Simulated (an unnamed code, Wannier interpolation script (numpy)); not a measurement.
# Strain and the Hall conductivities of GaBi

How sensitive is the Hall response of GaBi to the lattice?

Method: PBE, plane waves, spinors with spin–orbit coupling; Wannier interpolation on the unnamed code's states.

### Step 1. Starting point

The structure is cubic, space group F-43m (No. 216). The conventional cell has a = 6.365 Å, b = 6.365 Å, c = 6.365 Å, α = 90.00°, β = 90.00°, γ = 90.00°. Ga has 4 Bi at 2.76 Å nearest. Nearest to Bi lie 4 Ga at 2.76 Å. Farther neighbours are not listed.

The cell is taken from the Materials Project. The cell comes from a database of computed structures and need not be a phase that has been made.

### Step 2. Self-consistent run, the unnamed code

A spin Hall current needs spin–orbit coupling here, so the states are spinors from the start. The run fixes the density and the energy scale for the windows of the Wannier step. A path through the zone is solved too, as a test for the model.

File input.yaml:

```yaml
crystal:
  lattice:
    - [0.0, 3.18266425, 3.18266425]
    - [3.18266425, 0.0, 3.18266425]
    - [3.18266425, 3.18266425, 0.0]
  atoms:
    - { symbol: Ga, position: [0.25, 0.25, 0.25] }
    - { symbol: Bi, position: [0.0, 0.0, 0.0] }
kpoints:
  mp_grid: { grid: [6, 6, 6] }
  band_path:
    path:
      - [0.0, 0.0, 0.0]
      - [-0.5, -0.5, 0.0]
      - [-0.375, -0.375, 0.25]
      - [-0.375, 0.0, 0.375]
      - [0.0, 0.0, 0.0]
      - [0.0, 0.0, 0.5]
    npoints: 15
scf:
  occupations: { method: fermi_dirac, width: 0.05 }
  n_extra_bands: 10
  max_iter: 120
hamiltonian:
  xc: pbe
magnetization:
  noncollinear: true
  spin_orbit: true
output:
  write_bands: true
  eigenvalues: true
checkpoint:
  write: ck
```

Started as:

```console
$ dft run input.yaml --threads 2 --pin off --max-ram 5120MiB --backend cpu --events-out ev --progress --plain --runs-dir out
```

Numbers of over 12 decimals in the logs are rounded to 6 here.

The program printed:

```text
scf.n_extra_bands = 10 over 28 filled bands (N_el = 28.0): the run solves 38 bands
Engine: dft, aarch64-unknown-linux-gnu
Pseudopotentials: kind: paw_fr
Pseudopotential: Ga, paw_fr, valence charge 13, recommended cutoff 420 eV (normal), Ga.paw#standard-fr
Pseudopotential: Bi, paw_fr, valence charge 15, recommended cutoff 420 eV (normal), Bi.paw#standard-fr
Functional definition: PBE
[...]
k-point 0: bands = [... 24 lower, 6.0716, 6.0716, 8.2097, 8.2097, 8.2097, 8.2097, 10.0798, 10.0798, ... 6 higher]
  k-point 1: bands = [... 24 lower, 6.2714, 6.2714, 7.7629, 7.7699, 8.0169, 8.0169, 10.5308, 10.5308, ... 6 higher]
  k-point 2: bands = [... 24 lower, 5.9108, 5.9108, 7.1982, 7.2050, 7.5085, 7.5085, 11.0477, 11.0477, ... 6 higher]
  k-point 15: bands = [... 24 lower, 3.8335, 4.6685, 4.9978, 5.0529, 9.4518, 10.0548, 10.1042, 10.2805, ... 6 higher]
[key lines of the parts left out:]
SCF converged after 7 iterations
Magnetization: |M| = 0.0000 μB,  M = (+0.0000, +0.0000, +0.0000) μB
Free energy (F): -16221.459086 eV
Fermi energy:    7.533587 eV
```

Wall time 27 s (2 threads of Arm Neoverse N1, shared host); peak memory 0.5 GiB; 54 s of CPU time.

Read from the output:

```yaml
fermi_energy: 7.534 eV
```

The run, held to time reversal, converged; its Fermi energy lies at 7.53 eV on this program's zero.

### Step 3. The Wannier set

The dense sums are done on a tight-binding model made from this coarse mesh. The frozen window covers the Fermi energy, where the model has to be best; the outer window reaches high to give the trial orbitals states to project on.

Trial orbitals: Ga 4s, Ga 4p, Bi 6s and Bi 6p (16 spinor functions). The windows are counted from the Fermi energy of the run before: outer to 13.5 eV above it, frozen to 2.5 eV.

input.yaml, the sections that differ from step 2:

```yaml
kpoints:
  mp_grid: { grid: [6, 6, 6] }
checkpoint:
  read: ck
output:
  wannier:
    kmesh: [4, 4, 4]
    projections:
      - { species: Ga, l: s, shell: 4 }
      - { species: Ga, l: p, shell: 4 }
      - { species: Bi, l: s, shell: 6 }
      - { species: Bi, l: p, shell: 6 }
    seedname: w
    disentanglement: { window: [-4.69, 21.0], frozen_window: [-4.69, 10.08] }
# crystal, scf, hamiltonian, magnetization: as in step 2
```

The program printed:

```text
[...]
Crystal: 2 atoms, lattice volume = 64.477 Å³
Basis set: ecut = 420 eV, 1243 PW (Γ)
Bands: 38, of which v1, the nominal top of the filled ones, is band 28 counted from 1 (27 counted from 0)
Symmetry: 24 space group operations + 24 with time reversal
[...]
k-points: 16 of 216 (time reversal used)
Projection manifold: j_resolved (fully-relativistic pseudo-atomic orbitals)
[...]
k-point 0: bands = [... 24 lower, 6.0717, 6.0717, 8.2097, 8.2097, 8.2097, 8.2097, 10.0798, 10.0798, ... 6 higher]
  k-point 1: bands = [... 24 lower, 6.2714, 6.2714, 7.7629, 7.7699, 8.0169, 8.0169, 10.5308, 10.5308, ... 6 higher]
  k-point 2: bands = [... 24 lower, 5.9108, 5.9108, 7.1982, 7.2050, 7.5085, 7.5085, 11.0477, 11.0477, ... 6 higher]
  k-point 15: bands = [... 24 lower, 3.8335, 4.6685, 4.9978, 5.0529, 9.4519, 10.0548, 10.1043, 10.2805, ... 6 higher]
[key lines of the parts left out:]
SCF converged after 3 iterations
Magnetization: |M| = 0.0000 μB,  M = (+0.0000, +0.0000, +0.0000) μB
Free energy (F): -16221.459086 eV
Fermi energy:    7.533628 eV
```

Wall time 36 s (2 threads); peak memory 0.6 GiB.

The run warns that some states missed the solver's threshold; the test on the path below shows whether that reached the model.

The run wrote the overlaps, projections and energies for the next step.

### Step 4. Berry-phase sums

The spin Berry curvature peaks sharply where spin–orbit coupling splits states near the Fermi energy, so the sum is repeated on finer meshes, and a temperature smooths the occupation step.

A script picks the subspace from the projections, lowers the spread by a short descent, and takes spin and orbital operators from the orthonormalised projections. Pairs of states closer than 0.02 eV are damped in the spin and orbital sums (the key broadening serves the optics alone). Meshes are rounded to multiples of the Wannier mesh, and the results are averaged over the point group, which imposes its zeros and equalities. The tops of the windows are set anew from the energies on the Wannier mesh. 

File berry.in:

```
seed = w
model = projections
fermi_energy = 7.53359
temperature = 300
threads = 2
electrons = 8
meshes = 28 28 28  56 56 56  84 84 84
reduce_mesh = true
outer_window = -4.69 18.86
frozen_window = -4.69 10.33
subspace_iterations = 15
spread_steps = 150
start = atomic
broadening = 0.2
plane = -0.5 -0.5 -0.0  1 0 0  0 1 0
plane_points = 61
node_window = 0.2
node_mesh = 14
bands_file = bands.tsv
path = 0 0 0  -0.5 -0.5 0  -0.375 -0.375 0.25  -0.375 -0 0.375  0 0 0  0 0 0.5
check_window = 1.5
```

Started as:

```console
$ python berry.py berry.in
```

The program printed:

```text
Wannier interpolation of Berry-phase quantities

 bands 50, functions 16, k-points 64 (4 4 4), neighbours 8
 states in the outer window: 24 to 28; frozen: 9 to 12
 subspace: Omega_I = 27.1966 A^2 after 15 iterations; least singular value of the projections 3.92e-01; spread descent 15 steps; share on the trial orbitals 0.9849
 total spread 39.6632 A^2
   n      centre (A)                     spread (A^2)
   1    1.5913    1.5913    1.5913     1.7029
   2    1.5913    1.5913    1.5913     1.7029
   3    1.5913    1.5913    1.5913     2.8217
   4    1.5913    1.5913    1.5913     2.8217
   5    1.5913    1.5913    1.5913     2.8216
   6    1.5913    1.5913    1.5913     2.8216
[...]
sums are averaged over 48 operations of the point group (24 with time reversal)
 Fermi level of the model for 8 electrons at 300 K: 7.7380 eV (+204 meV from the typed one)

 bands on the path within 1.5 eV of the Fermi level: miss against the run's own, r.m.s. 50.4 meV, largest 180 meV (484 levels)
 model ready after 4 s

 anomalous Hall conductivity at the Fermi level (S/cm)
   mesh            T = 0: yz          zx          xy    |  T: yz          zx          xy       seconds   points summed
   28   28   28          0.0         0.0         0.0  |         0.0         0.0         0.0       9.9     21952
   56   56   56          0.0         0.0         0.0  |         0.0         0.0         0.0       3.1      6656
   84   84   84          0.0         0.0         0.0  |         0.0         0.0         0.0       8.2     18304
 mesh 28 28 28: spin Hall z:xy x:yz y:zx      66.6      66.6      66.6; orbital   -1022.0   -1022.0   -1022.0; Nernst   0.000   0.000   0.000
 mesh 56 56 56: spin Hall z:xy x:yz y:zx      76.6      76.6      76.6; orbital   -1014.9   -1014.9   -1014.9; Nernst   0.000   0.000   0.000
 mesh 84 84 84: spin Hall z:xy x:yz y:zx      68.6      68.6      68.6; orbital   -1020.8   -1020.8   -1020.8; Nernst   0.000   0.000   0.000
 largest part removed by the averaging on the shifted mesh 28 28 28 (noise of model and mesh): ahc 1, shc 26, ohc 28

 at the Fermi level, T = 300 K: states below 8.000, density of states 0.204 /eV a cell
[...]
plasma energies xx yy zz (eV):    2.445    2.445    2.445
[...]
spin Hall conductivity ((hbar/e) S/cm); rows current, columns field
   x         0.0        0.0        0.0
             0.0        0.0       68.6
             0.0      -68.6        0.0
   y         0.0        0.0      -68.6
             0.0        0.0        0.0
            68.6        0.0        0.0
   z         0.0       68.6        0.0
           -68.6        0.0        0.0
             0.0        0.0        0.0
 orbital (atom-centred) Hall conductivity ((hbar/e) S/cm); rows current, columns field
   x         0.0        0.0        0.0
             0.0        0.0    -1020.8
             0.0     1020.8        0.0
   y         0.0        0.0     1020.8
             0.0        0.0        0.0
         -1020.8        0.0        0.0
   z         0.0    -1020.8        0.0
          1020.8        0.0        0.0
             0.0        0.0        0.0
[...]
curvature map on 61 x 61 points: largest |Omega| x y z (A^2)       11.3       11.3        0.0

 touching points of neighbouring bands within 0.2 eV: 11 found (1 s; the search isn't exhaustive)
    k (fractional)              lower band  E-EF (eV)  Chern number
  -0.2755  -0.2755  -0.2755        9      -0.082 line or unresolved
   0.2244   0.2244   0.2244        9       0.108 line or unresolved
   0.2958   0.2958   0.2958        9      -0.148 line or unresolved
  -0.2041  -0.2041  -0.2041        9       0.188 line or unresolved
   0.0043  -0.1793   0.0043        7      -0.022 line or unresolved
  -0.1793   0.0043   0.0043        7      -0.022 line or unresolved
   0.0097   0.0097  -0.1247        7       0.168 line or unresolved
  -0.1980  -0.1980  -0.1975        7      -0.081 line or unresolved
   0.0847   0.0847   0.0000        7       0.072 line or unresolved
   0.1819   0.1859   0.1859        7      -0.031 line or unresolved
  -0.1750  -0.1799  -0.1799        7      -0.007 line or unresolved

 done after 28 s
```

Elapsed: 29 s, on 2 threads; peak memory 0.15 GiB.

The model misses the run's bands near the Fermi energy by more than 50 meV r.m.s. or 400 meV, so its sums are not taken as properties.

This step gave:

* least singular value of the projections: 0.3917
* miss along the path near the Fermi energy, r.m.s.: 0.05036 eV
* miss along the path near the Fermi energy, largest: 0.1797 eV

### Step 5. SCF on spinors, the unnamed code

The cell is changed (volume strain -0.030, counted from the unstrained cell), and the chain is run anew.

The cell differs from the one that the last finished run ended in (a 4.501 → 4.455 Å, b 4.501 → 4.455 Å, c 4.501 → 4.455 Å).

input.yaml, the sections that differ from step 3:

```yaml
crystal:
  lattice:
    - [0.0, 3.15051393, 3.15051393]
    - [3.15051393, 0.0, 3.15051393]
    - [3.15051393, 3.15051393, 0.0]
  atoms:
    - { symbol: Ga, position: [0.25, 0.25, 0.25] }
    - { symbol: Bi, position: [0.0, 0.0, 0.0] }
kpoints:
  mp_grid: { grid: [6, 6, 6] }
  band_path:
    path:
      - [0.0, 0.0, 0.0]
      - [-0.5, -0.5, 0.0]
      - [-0.375, -0.375, 0.25]
      - [-0.375, 0.0, 0.375]
      - [0.0, 0.0, 0.0]
      - [0.0, 0.0, 0.5]
    npoints: 15
output:
  write_bands: true
  eigenvalues: true
checkpoint:
  write: ck
# scf, hamiltonian, magnetization: as in step 3
```

Started as:

```console
$ dft run input.yaml --threads 2 --pin off --max-ram 5120MiB --backend cpu --events-out ev --progress --plain --runs-dir out
```

The program printed:

```text
[...]
Crystal: 2 atoms, lattice volume = 62.542 Å³
Basis set: ecut = 420 eV, 1243 PW (Γ)
Bands: 38, of which v1, the nominal top of the filled ones, is band 28 counted from 1 (27 counted from 0)
Symmetry: 24 space group operations + 24 with time reversal
[...]
k-points: 16 of 216 (time reversal used)
Projection manifold: j_resolved (fully-relativistic pseudo-atomic orbitals)
[...]
k-point 0: bands = [... 24 lower, 6.4467, 6.4467, 8.6101, 8.6101, 8.6101, 8.6101, 10.4755, 10.4755, ... 6 higher]
  k-point 1: bands = [... 24 lower, 6.6697, 6.6697, 8.1413, 8.1489, 8.4411, 8.4411, 10.9448, 10.9448, ... 6 higher]
  k-point 2: bands = [... 24 lower, 6.2716, 6.2716, 7.5550, 7.5623, 7.9311, 7.9311, 11.4665, 11.4665, ... 6 higher]
  k-point 15: bands = [... 24 lower, 4.0990, 4.9417, 5.2664, 5.3230, 9.8912, 10.4508, 10.5109, 10.7026, ... 6 higher]
[key lines of the parts left out:]
SCF converged after 7 iterations
Magnetization: |M| = 0.0000 μB,  M = (+0.0000, +0.0000, +0.0000) μB
Free energy (F): -16221.422233 eV
Fermi energy:    7.953359 eV
```

It took 27 s on 2 threads; peak memory 0.5 GiB.

Numbers from this step:

```yaml
fermi_energy: 7.953 eV
```

The run, held to time reversal, converged; its Fermi energy lies at 7.95 eV on this program's zero.

### Step 6. The Wannier set

The Wannier step is made anew for this run.

Trial orbitals: Ga 4s, Ga 4p, Bi 6s and Bi 6p (16 spinor functions). The windows are counted from the Fermi energy of the run before: outer to 13.6 eV above it, frozen to 2.5 eV.

input.yaml, the sections that differ from step 5:

```yaml
kpoints:
  mp_grid: { grid: [6, 6, 6] }
checkpoint:
  read: ck
output:
  wannier:
    kmesh: [4, 4, 4]
    projections:
      - { species: Ga, l: s, shell: 4 }
      - { species: Ga, l: p, shell: 4 }
      - { species: Bi, l: s, shell: 6 }
      - { species: Bi, l: p, shell: 6 }
    seedname: w
    disentanglement: { window: [-4.49, 21.59], frozen_window: [-4.49, 10.48] }
# crystal, scf, hamiltonian, magnetization: as in step 5
```

The program printed:

```text
[...]
Crystal: 2 atoms, lattice volume = 62.542 Å³
Basis set: ecut = 420 eV, 1243 PW (Γ)
Bands: 38, of which v1, the nominal top of the filled ones, is band 28 counted from 1 (27 counted from 0)
Symmetry: 24 space group operations + 24 with time reversal
[...]
k-points: 16 of 216 (time reversal used)
Projection manifold: j_resolved (fully-relativistic pseudo-atomic orbitals)
[...]
k-point 0: bands = [... 24 lower, 6.4468, 6.4468, 8.6102, 8.6102, 8.6102, 8.6102, 10.4755, 10.4755, ... 6 higher]
  k-point 1: bands = [... 24 lower, 6.6698, 6.6698, 8.1413, 8.1489, 8.4411, 8.4411, 10.9447, 10.9447, ... 6 higher]
  k-point 2: bands = [... 24 lower, 6.2716, 6.2716, 7.5550, 7.5623, 7.9311, 7.9311, 11.4665, 11.4665, ... 6 higher]
  k-point 15: bands = [... 24 lower, 4.0991, 4.9417, 5.2664, 5.3230, 9.8912, 10.4509, 10.5110, 10.7026, ... 6 higher]
[key lines of the parts left out:]
SCF converged after 3 iterations
Magnetization: |M| = 0.0000 μB,  M = (+0.0000, +0.0000, +0.0000) μB
Free energy (F): -16221.422233 eV
Fermi energy:    7.953389 eV
```

The job ended after 35 s (2 threads; peak memory 0.59 GiB; 68 s of CPU time).

The run warns that some states missed the solver's threshold; the test on the path below shows whether that reached the model.

The run wrote the overlaps, projections and energies for the next step.

### Step 7. Sums over the zone

The script again builds its own model from the overlaps and sums it.

File berry.in:

```
seed = w
model = projections
fermi_energy = 7.95336
temperature = 300
threads = 2
electrons = 8
meshes = 28 28 28  56 56 56  88 88 88
reduce_mesh = true
outer_window = -4.49 19.34
frozen_window = -4.49 10.73
subspace_iterations = 15
spread_steps = 150
start = atomic
broadening = 0.1
plane = -0.0 -0.5 -0.5  0 1 0  0 0 1
plane_points = 61
node_window = 0.2
node_mesh = 14
bands_file = bands.tsv
path = 0 0 0  -0.5 -0.5 0  -0.375 -0.375 0.25  -0.375 0 0.375  0 0 0  0 0 0.5
check_window = 1.5
```

Started as:

```console
$ python berry.py berry.in
```

The program printed:

```text
Wannier interpolation of Berry-phase quantities

 bands 50, functions 16, k-points 64 (4 4 4), neighbours 8
 states in the outer window: 24 to 28; frozen: 9 to 12
 subspace: Omega_I = 27.1241 A^2 after 15 iterations; least singular value of the projections 3.77e-01; spread descent 15 steps; share on the trial orbitals 0.9837
 total spread 39.6183 A^2
   n      centre (A)                     spread (A^2)
   1    1.5753    1.5753    1.5753     1.7095
   2    1.5753    1.5753    1.5753     1.7095
   3    1.5753    1.5753    1.5753     2.8127
   4    1.5753    1.5753    1.5753     2.8127
   5    1.5753    1.5753    1.5753     2.8127
   6    1.5753    1.5753    1.5753     2.8127
[...]
sums are averaged over 48 operations of the point group (24 with time reversal)
 Fermi level of the model for 8 electrons at 300 K: 8.1410 eV (+188 meV from the typed one)

 bands on the path within 1.5 eV of the Fermi level: miss against the run's own, r.m.s. 54.1 meV, largest 186 meV (481 levels)
 model ready after 4 s

 anomalous Hall conductivity at the Fermi level (S/cm)
   mesh            T = 0: yz          zx          xy    |  T: yz          zx          xy       seconds   points summed
   28   28   28          0.0         0.0         0.0  |         0.0         0.0         0.0       9.8     21952
   56   56   56          0.0         0.0         0.0  |         0.0         0.0         0.0       3.1      6656
   88   88   88          0.0         0.0         0.0  |         0.0         0.0         0.0       9.3     20992
 mesh 28 28 28: spin Hall z:xy x:yz y:zx      47.5      47.5      47.5; orbital   -1025.7   -1025.7   -1025.7; Nernst   0.000   0.000   0.000
 mesh 56 56 56: spin Hall z:xy x:yz y:zx      53.8      53.8      53.8; orbital   -1023.3   -1023.3   -1023.3; Nernst   0.000   0.000   0.000
 mesh 88 88 88: spin Hall z:xy x:yz y:zx      48.9      48.9      48.9; orbital   -1023.7   -1023.7   -1023.7; Nernst   0.000   0.000   0.000
 largest part removed by the averaging on the shifted mesh 28 28 28 (noise of model and mesh): ahc 3, shc 25, ohc 33

 at the Fermi level, T = 300 K: states below 8.000, density of states 0.188 /eV a cell
[...]
plasma energies xx yy zz (eV):    2.421    2.421    2.421
[...]
spin Hall conductivity ((hbar/e) S/cm); rows current, columns field
   x         0.0        0.0        0.0
             0.0        0.0       48.9
             0.0      -48.9        0.0
   y         0.0        0.0      -48.9
             0.0        0.0        0.0
            48.9        0.0        0.0
   z         0.0       48.9        0.0
           -48.9        0.0        0.0
             0.0        0.0        0.0
 orbital (atom-centred) Hall conductivity ((hbar/e) S/cm); rows current, columns field
   x         0.0        0.0        0.0
             0.0        0.0    -1023.7
             0.0     1023.7        0.0
   y         0.0        0.0     1023.7
             0.0        0.0        0.0
         -1023.7        0.0        0.0
   z         0.0    -1023.7        0.0
          1023.7        0.0        0.0
             0.0        0.0        0.0
[...]
curvature map on 61 x 61 points: largest |Omega| x y z (A^2)       11.6       10.8       10.8

 touching points of neighbouring bands within 0.2 eV: 10 found (1 s; the search isn't exhaustive)
    k (fractional)              lower band  E-EF (eV)  Chern number
  -0.2756  -0.2756  -0.2756        9      -0.062 line or unresolved
   0.2244   0.2244   0.2244        9       0.129 line or unresolved
   0.2957   0.2957   0.2957        9      -0.127 line or unresolved
  -0.1752   0.0042   0.0042        7      -0.031 line or unresolved
   0.0042  -0.1752   0.0042        7      -0.031 line or unresolved
   0.0097   0.0097  -0.1156        7       0.185 line or unresolved
  -0.1927  -0.1928  -0.1925        7      -0.089 line or unresolved
   0.0847   0.0847   0.0000        7       0.047 line or unresolved
   0.1336   0.1654   0.1654        7      -0.067 line or unresolved
  -0.1767  -0.1721  -0.1767        7      -0.020 line or unresolved

 done after 29 s
```

Wall time 29 s (2 threads); peak memory 0.15 GiB; 53 s of CPU time.

The model misses the run's bands near the Fermi energy by more than 50 meV r.m.s. or 400 meV, so its sums are not taken as properties.

Read from the output:

| Item | Value |
| --- | --- |
| least singular value of the projections | 0.3772 |
| miss along the path near the Fermi energy, r.m.s. | 0.05410 eV |
| miss along the path near the Fermi energy, largest | 0.1861 eV |

(Part 1 of 2 ends here.)

[Logs and program files are shortened in this print: banners, set-up blocks, solver, clock and traceback lines can be left out without a mark of their own.]

[Logs are printed without paths, hosts, clocks, repeated set-up lines and the standing remarks that a program may print on its own settings, such as how far it seeks lower states.]

[Hosts, paths, dates, database ids (printed as entryN), source tags and the programs' standing remarks are cut or masked in the printed files.]

[Where a cell is said to come from a database of computed structures, the database is the Materials Project.]

[Lattice constants of own cells that a recipe calls measured were typed without a cited source.]
